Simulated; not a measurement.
In doubt: masses and optical values from hybrid runs of this build are listed as unsure (in some of the runs), which bears on the screening that GW takes from such a start; the elements are of a kind flagged for part-filled d or f shells, though by formal charges that shell is empty here, so the flag may not apply.

Two G0W0 runs on BaCeO3 (Pm-3m).

The database entry behind the starting cell is an old determination (1934), so it need not match the best structure at ambient conditions.

```
Ba Ce O
1.0
     4.37700    0.00000    0.00000
     0.00000    4.37700    0.00000
     0.00000    0.00000    4.37700
Ba Ce O
1 1 3
Cartesian
  0.0000 0.0000 0.0000
  2.1885 2.1885 2.1885
  2.1885 2.1885 0.0000
  0.0000 2.1885 2.1885
  2.1885 0.0000 2.1885
```

The cell and positions come from the Crystallography Open Database and are kept as given unless a step says otherwise. Spin-orbit coupling is left out unless a run names it. PAW set soft_2, made with PBE.

The first (start Hartree-Fock, 4×4×4 mesh, 349 empty bands, screening to 150 eV; 1 × NVIDIA H100 80GB HBM3 (shared by 3 runs) with 3 threads of AMD EPYC 7R13 (Zen 3), shared host) gave, on its mesh: starting gap 13.26 eV, G0W0 gap 7.46 eV, RPA ε∞ (mean) 2.21, 29 s.

The second gave: starting gap 3.41 eV, G0W0 gap 4.81 eV, RPA ε∞ (mean) 4.60, 16 s.

Q: What was changed in the input? Choose among start, files, mesh, bands and cutoff, frequency model or another key.

Changed: start from Hartree-Fock to LDA+U(Ce-f,10). A jump of this size in the start, with ε∞ moving the other way, marks another functional. Other changes could give like numbers; this is the one that was made.

Limits: not at the basis limit; f levels unsure; no spin polarisation; f levels unsure; no spin-orbit coupling.

[Paths, hosts, dates, memory and timing lines, banners, echoed tables and standing remarks are left out of the program output.]

[Logs are printed without paths, hosts, clocks, repeated set-up lines and the standing remarks that a program may print on its own settings, such as how far it seeks lower states.]

[Runs of the session that timed out or met a known fault of the program may be left out.]

[Cells called generated may have been cut or substituted from an entry of the Crystallography Open Database or the Materials Project.]

[Hosts, paths, dates, database ids (printed as entryN), source tags and the programs' standing remarks are cut or masked in the printed files.]
